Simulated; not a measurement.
# Bands by layer and vacuum level of the (110) face of fcc Ca (8-atom slab), part 3 of 3

Aim: the bands that angle-resolved photoemission would see on the (110) face of fcc Ca (8-atom slab), and the vacuum level.

DFT, PBE, plane-wave PAW, default files, scalar-relativistic.

So far, work function, upper face (eV): step 3 (relaxation) 2.80.

### Step 4. Layer-resolved bands, DOS and potential (continued)

Sums over each group's atoms; left-over states aren't shared out by site. Site centres, by row:

```csv
group,element,shell,occupied states,centre of occupied part (eV),centre up to the window's top (eV)
layer 1,Ca,4s,1.508,-1.523,-1.298
layer 1,Ca,3p,5.993,-23.75,-23.75
layer 1,Ca,4p,0.005669,-1.701,-1.526
layer 2,Ca,4s,1.488,-1.762,-1.574
layer 2,Ca,3p,5.99,-23.06,-23.06
layer 2,Ca,4p,0.009234,-1.84,-1.756
layer 3,Ca,4s,1.506,-1.78,-1.638
layer 3,Ca,3p,5.989,-23.01,-23.01
layer 3,Ca,4p,0.009828,-1.938,-1.836
middle,Ca,4s,2.994,-1.774,-1.623
middle,Ca,3p,11.98,-23.07,-23.07
middle,Ca,4p,0.0192,-1.905,-1.805
other layers,Ca,4s,4.502,-1.688,-1.5
other layers,Ca,3p,17.97,-23.27,-23.27
other layers,Ca,4p,0.02473,-1.847,-1.733
```

Window up to 1.7 eV. Shell moments, by row:

```csv
element,shell,occupied states an atom,centre of occupied part (eV),rms width of occupied part (eV),centre up to the window's top (eV),rms width up to the window's top (eV)
Ca,4s,1.5,-1.71,1.947,-1.531,1.966
Ca,3p,5.99,-23.22,0.3247,-23.22,0.3247
Ca,3d*,0.5001,-0.4886,0.5228,0.7447,0.6612
```

Recipe: projected DOS times atomic cross section and asymmetry factor (linear light, 30° from the polarisation), occupied states only, Fermi edge at 20 K, a Lorentzian width of 0.2 eV growing by 0.05 eV per eV of binding energy, and a resolution of 0.2 eV. Each atom is damped by exp[−depth/(λ cos θ)], θ = 75° from the normal, λ from the universal curve. Curves are cut 10 eV under the photon energy, above any shell that the free atom's threshold puts out of reach, or at the lower edge of the window: 11.2 eV at 21.2 eV, 25.8 eV at 60 eV, 25.8 eV at 1486.7 eV, 25.8 eV at 5414.7 eV and 25.8 eV at 9251.7 eV. A star in tables and legends marks shells that hold the states left over by the projection (6.2 % of the filled ones), a stand-in for orbitals that the files don't project on. Matrix elements of the solid and inelastic losses aren't modelled, nor non-dipole terms, which matter above 3 keV.

Share of each shell in the spectrum's area (%), by photon energy:

```csv
shell,21.2 eV,60 eV,1486.7 eV,5414.7 eV,9251.7 eV
Ca 4s,12.0,7.3,4.5,14.7,23.6
Ca 3p,0.0,55.5,95.3,85.2,76.4
Ca 3d*,88.0,37.2,0.2,0.0,0.0
```

Cross sections used, in Mb an electron:

```csv
shell,21.2 eV,60 eV,1486.7 eV,5414.7 eV,9251.7 eV
Ca 4s,0.084,0.036,1.7e-4,8.7e-6,2.2e-6
Ca 3p,-,0.17,0.0011,2.0e-5,3.2e-6
Ca 3d*,3.3,0.77,3.2e-5,1.4e-7,1.3e-8
```

Regions along c: top from 18.8 to 25.6 Å, middle from 12.1 to 17.7 Å.

States with weight above 0.08 nearest the zero at X of the zone, within the window kept, -3.9 to 2.0 eV (levels that the program groups as degenerate share a row):

```csv
E (eV),"weight, total","weight, top","weight, middle"
-2.27,2.00,0.62,0.37
-1.73,2.00,0.63,0.67
-1.17,2.00,0.46,0.79
-0.01,2.00,0.58,0.52
0.41,2.00,0.68,0.53
0.83,2.00,0.57,0.60
1.18,2.00,0.25,1.10
1.29,2.00,0.96,0.01
1.85,2.00,0.90,0.17
1.95,2.00,0.81,0.27
```

States with weight above 0.08 nearest the zero at Γ of the zone, within the window kept, -3.9 to 2.0 eV (levels that the program groups as degenerate share a row):

```csv
E (eV),"weight, total","weight, top","weight, middle"
-0.41,1.00,0.21,0.49
-0.34,1.00,0.27,0.34
-0.09,1.00,0.33,0.15
0.25,1.00,0.29,0.24
0.35,1.00,0.34,0.29
0.58,1.00,0.08,0.68
0.71,1.00,0.27,0.24
0.73,1.00,0.35,0.15
0.82,1.00,0.03,0.81
0.94,1.00,0.22,0.46
```

States with weight above 0.08 nearest the zero at Y of the zone, within the window kept, -3.9 to 2.0 eV (levels that the program groups as degenerate share a row):

```csv
E (eV),"weight, total","weight, top","weight, middle"
-1.18,2.00,0.60,0.38
-0.77,2.00,0.52,0.85
-0.34,2.00,0.58,0.60
0.54,2.00,0.95,0.04
0.55,2.00,0.64,0.50
0.66,2.00,0.34,0.81
0.83,2.00,0.36,1.13
0.93,2.00,0.68,0.41
1.05,2.00,0.28,1.00
1.28,2.00,0.32,1.12
```

States with weight above 0.08 nearest the zero at S of the zone, within the window kept, -3.9 to 2.0 eV (levels that the program groups as degenerate share a row):

```csv
E (eV),"weight, total","weight, top","weight, middle"
-0.90,2.00,0.31,1.07
-0.54,2.00,0.61,0.35
-0.23,2.00,0.42,0.79
-0.16,2.00,0.43,0.72
0.01,2.00,0.36,1.07
0.04,2.00,0.59,0.78
0.40,2.00,0.65,0.57
0.58,2.00,0.52,0.65
0.84,2.00,0.70,0.41
1.11,2.00,0.64,0.57
```

The largest force component on a free atom is 0.023 eV/Å, so the atoms are at rest for these settings too. At the Fermi level the DOS is 11.49 states/eV a cell.

### Step 5. Other settings

This step: DFT, PBE, plane-wave PAW, default files, scalar-relativistic; changed: scf.occupations.method = "gaussian", scf.occupations.width = 0.1, basis.ecutwfc = "800 eV".

Some settings are changed to see whether the read-outs move.

input.yaml

```yaml
crystal:
  lattice:
    - [5.5884, 0.0, 0.0]
    - [0.0, 3.951595536, 0.0]
    - [0.0, 0.0, 29.8305843759]
  atoms:
    - { symbol: Ca, position: [1.0, 0.0, 0.7247699088] }
    - { symbol: Ca, position: [0.5, 0.5, 0.6620706529] }
    - { symbol: Ca, position: [1.0, 0.0, 0.5983262352] }
    - { symbol: Ca, position: [0.5, 0.5, 0.533116981] }
    - { symbol: Ca, position: [1.0, 0.0, 0.466883019] }
    - { symbol: Ca, position: [0.5, 0.5, 0.4016737648] }
    - { symbol: Ca, position: [1.0, 0.0, 0.3379293471] }
    - { symbol: Ca, position: [0.5, 0.5, 0.2752300912] }
kpoints:
  mp_grid: { grid: [8, 10, 1] }
scf:
  occupations: { method: gaussian, width: 0.1 }
  n_extra_bands: 20
hamiltonian:
  xc: pbe
  pseudopotentials: { kind: paw }
output:
  forces: true
  write_potential: true
  volumetric_format: []
  dos:
    projected: true
    de: 0.05
    e_range: [-30, 12]
    method: { smearing: { sigma: 0.15, scheme: gaussian } }
basis:
  ecutwfc: "800 eV"
```

Started as:

```sh
dft run input.yaml --threads 4 --pin off --max-ram 12288MiB --backend cpu --events-out ev --progress --plain --runs-dir out
```

Numbers of over 12 decimals in the logs are rounded to 6 here.

What it wrote:

```text
[...]
Crystal: 8 atoms, lattice volume = 658.752 Å³
Basis set: ecut = 800 eV, 33783 PW (Γ), exchange–correlation on 108×80×576 points (8 copies of the dense FFT grid, shifted against one another)
Bands: 60, of which v1, the nominal top of the filled ones, is band 40 counted from 1 (39 counted from 0)
Symmetry: 8 space group operations
[...]
k-points: 30 of 80
[...]
SCF iter   1: F=—  HF=-14533.480977 eV  |F-HF|=—  |Δ(HF+E_count)|=         —  Δρ=2.17e-3  dr2=1.88e0  ethr=1.77e-3  ⟨swp⟩=16.1  Hψ=11970  notcnv=0
[...]
SCF iter   9: F=-14533.427184 eV  HF=-14533.427184 eV  |F-HF|=4.95e-9  |Δ(HF+E_count)|=   2.48e-8  Δρ=8.68e-7  dr2=1.32e-8  ethr=1.25e-10  ⟨swp⟩=25.2  Hψ=14775  notcnv=0
SCF 1 converged in 9 iterations: F = -14533.427184 eV  dr2 = 1.32e-8
[...]
SCF converged after 9 iterations
Free energy (F): -14533.427184 eV
[...]
Internal energy: -14533.362296 eV  (E = F + TS)
E sigma→0 (E₀):  -14533.394740 eV
Entropy (-TS):   -0.064889 eV (-8.111 meV/atom)
Fermi energy:    1.257438 eV
[...]
--- Forces (eV/Å), atoms counted from 1 ---
  atom   1  Ca     0.00000000     0.00000000     0.02400656
  atom   2  Ca     0.00000000     0.00000000    -0.00259441
  atom   3  Ca     0.00000000     0.00000000    -0.02357481
  atom   4  Ca     0.00000000     0.00000000    -0.04320614
  atom   5  Ca     0.00000000     0.00000000     0.04320614
  atom   6  Ca     0.00000000     0.00000000     0.02357481
  atom   7  Ca     0.00000000     0.00000000     0.00259441
  atom   8  Ca     0.00000000     0.00000000    -0.02400656
  max |Σ_I F_I| component: 6.94e-18 eV/Å
--- Band table (eV; the first three rows and the last of 30) ---
  k-point 0: bands = [... 36 lower, 0.0680, 0.8525, 0.9182, 1.1682, 1.5052, 1.6111, 1.8401, 1.9639, ... 16 higher]
  k-point 1: bands = [... 36 lower, 0.1554, 0.9330, 0.9920, 1.2275, 1.5666, 1.6512, 1.8590, 1.9390, ... 16 higher]
  k-point 2: bands = [... 36 lower, 0.3966, 1.1193, 1.1991, 1.3573, 1.7066, 1.7182, 1.8487, 1.8837, ... 16 higher]
  k-point 29: bands = [... 36 lower, 1.0326, 1.0326, 1.0971, 1.0971, 1.2663, 1.2663, 1.2978, 1.2978, ... 16 higher]
```

Run time: 43 s. Hardware: 4 threads of Intel Xeon 6975P-C (Granite Rapids), shared host; peak memory 3.9 GiB.

This step gave:

* free energy: -14533.4272 eV
* energy at zero smearing: -14533.3947 eV
* smearing term TS: 0.06489 eV
* Fermi energy: 1.257 eV
* work function, upper face: 2.818 eV
* work function, lower face: 2.818 eV

The DOS has structure finer than the step of the table below, so its rows give means over 2 eV, whole bins alone (the curve runs from -25.8 to 1.73 eV). Peaks (eV: height): total -23.8: 41.2, -23.1: 119, 0.7: 21.3; Ca 3d* 0.7: 20.9; Ca 4s -1.1: 5.09; Ca 4p -1.9: 0.0339; Ca 3p -23.8: 41.2, -23.1: 118.

* holds the states left over by the projection beside any projected weight of its own. The DOS by E, zero at the Fermi level; means over each step; values in states/eV/cell:

```csv
E (eV),total,Ca 3d*,Ca 4s,Ca 4p,Ca 3p
-24,17.6,0,0.0284,0,17.6
-22,6.41,0,0.00871,0,6.40
-20,0,0,0,0,0
-18,0,0,0,0,0
-16,0,0,0,0,0
-14,0,0,0,0,0
-12,0,0,0,0,0
-10,0,0,0,0,0
-8,0,0,0,0,0
-6,0,0,0,0,0
-4,0.594,0.00432,0.586,0.00333,0
-2,3.72,0.295,3.40,0.0252,0
0,11.9,9.45,2.40,0.00681,0
```

The two runs compared:

```csv
quantity,this run,base run,difference
"work function, upper face (eV)",2.8178,2.8171,7.0e-4
"work function, lower face (eV)",2.8178,2.8171,7.0e-4
DOS at the Fermi level (states/eV/cell),11.494,11.490,0.00420
```

The work function move by 0.00 eV at most against the base run, so this change doesn't matter for them.

### Step 6. What came out

```json
{
  "work function": "2.82 eV",
  "states held at the top": "0.54 eV at Y (47 % on each face); 1.03 eV at Γ (47 % on each face); 1.29 eV at X (48 % on each face)"
}
```

In words: The Fermi level of the (110) face of fcc Ca (8-atom slab) lies 2.82 eV below the vacuum. 3 levels of weight over 0.3 between −3.0 and 2.0 eV at the labelled points keep to the outer layers (over 36 % in the top region, under 6 % in the middle), as surface states do (in so thin a slab a quantum-well level with a node in the middle can look the same); of these the nearest to the zero is at 0.54 eV (Y), an empty state that only inverse or two-photon photoemission would see. At 21.2 eV the valence spectrum has its highest listed peak within 10.8 eV at 0.1 eV (Ca 3d*). At 1486.7 eV the valence spectrum has its highest listed peak within 13 eV at 1.0 eV (Ca 4s), and the deeper Ca 3p line at 23.1 eV is higher still (without the spin–orbit splitting that a measurement shows). The shell named is the one with most of the intensity, cross sections included, not always the one with most states there. In the main run, from 1486.7 eV towards hard X-rays the Ca 4s share grows by 19 points, as its cross section falls more slowly with photon energy than those of the shells it gains on. Small or evenly spaced maxima in the DOS and spectra can be ripples of the k-mesh or the slab's few quantum-well levels. The slab's own atoms span 13.4 Å, so bulk bands appear as a few quantum-well levels, and states of the two faces can mix.

[Logs are printed without paths, hosts, clocks, repeated set-up lines and the standing remarks that a program may print on its own settings, such as how far it seeks lower states.]

[Hosts, paths, dates, database ids (printed as entryN), source tags and the programs' standing remarks are cut or masked in the printed files.]

[Maps of the electrostatic potential energy from the program leave out the sawtooth potential of an applied field or a dipole correction, so their vacuum need not be flat; work functions include it.]
